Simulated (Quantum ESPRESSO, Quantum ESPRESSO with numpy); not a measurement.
# ZnSe (Stilleite): strain of the first free axis against imposed strain, fitted and tested on a withheld row

System: ZnSe (Stilleite), 1 Zn and 1 Se in the cell. From the study “ZnSe (Stilleite) under biaxial strain, [111] free”.

Method: DFT PBE, scalar-relativistic, plane waves, PseudoDojo norm-conserving pseudopotentials, table sr-pbe-0.4.1-standard (Quantum ESPRESSO 7.5). Settings shared by all rows: cutoff 86 Ry, 6×6×6 k-mesh. Under compression the gap changes by +12 meV for each per cent of compression (line through 5 points, worst residual 4 meV). Under tension the gap changes by -104 meV for each per cent of tension (line through 5 points, worst residual 2 meV). The strain splits the valence top: the next level lies 96 meV below it at -1 % and 80 meV below it at +1 %. Without spin–orbit coupling, spacings that are not well above its splitting, and the hole masses, are not those of the real crystal. Semilocal functionals usually give gaps that are too small, and light masses that are too light along with them. Spin–orbit coupling is left out, which can shift and split bands of the heavier elements.

In-plane strain imposed, axis [111] free.

The table, with one value held back:

```
imposed strain  strain of the first free axis
         -0.02                        0.01293
        -0.015                        0.00951
         -0.01                        0.00631
        -0.005                        0.00316
             0                        0.00000
         0.005                       -0.00303
          0.01                       -0.00607
         0.015                       -0.00911
          0.02                              ?
```

Q: What strain of the first free axis should the row at imposed strain = 0.02 hold? Fit a suitable law to the other rows.

**Law.** Within linear elasticity a free axis answers in proportion to the imposed strain x; a constant takes up the residual stress of the start and a quadratic term the anharmonic part. In symbols, η = c0 + c1 x + c2 x².

**Fit.** Least squares on 8 rows gives c0 = 9.7619e-6, c1 = -0.621643 and c2 = 1.08095.

```csv
imposed strain,computed,fit,computed − fit
-0.02,0.01293,0.012875,0.000055
-0.015,0.00951,0.009578,-0.000068
-0.01,0.00631,0.006334,-0.000024
-0.005,0.00316,0.003145,0.000015
0,0.00000,0.000010,-0.000010
0.005,-0.00303,-0.003071,0.000041
0.01,-0.00607,-0.006099,0.000029
0.015,-0.00911,-0.009072,-0.000038
```

The ratio is c1 = -0.622.

**Prediction.** At imposed strain = 0.02 the law predicts -0.011991. The computed value is -0.01194, 0.000051 above the prediction (0.4 % of it). The row lies beyond the fitted rows, so this is an extrapolation. The miss is 1.3 times the rms residual of the fit, 0.000040.

Measured cost of this study's runs, whether or not they are used above (Quantum ESPRESSO's pw.x, PBE, ZnSe, 2 atoms, cutoff 86 Ry), all on 4 MPI ranks of Arm Neoverse V2, shared host:

| run | k-mesh | dense mesh | runs | wall time |
| --- | --- | --- | --- | --- |
| SCF | 6×6×6 | – | 3 | 5.4 to 7 s each |
| cell relaxation | 6×6×6 | – | 1 | 31 s |
| states at fixed density | 14×14×14 | 14×14×14 | 1 | 19 s |
| bands at fixed density | – | – | 18 | 10 to 23 s each |
| relaxation of atoms | 6×6×6 | – | 17 | 38 to 51 s each |
| states at fixed density | 12×12×12 | 12×12×12 | 8 | 35 to 37 s each |

Each time is that of one step. Some steps read the files of earlier runs, which need not all be listed here.

[Launcher and loader lines and one remark on files are left out of these logs.]

[Logs are printed without paths, hosts, clocks, repeated set-up lines and the standing remarks that a program may print on its own settings, such as how far it seeks lower states.]

[Hosts, paths, dates, database ids (printed as entryN), source tags and the programs' standing remarks are cut or masked in the printed files.]
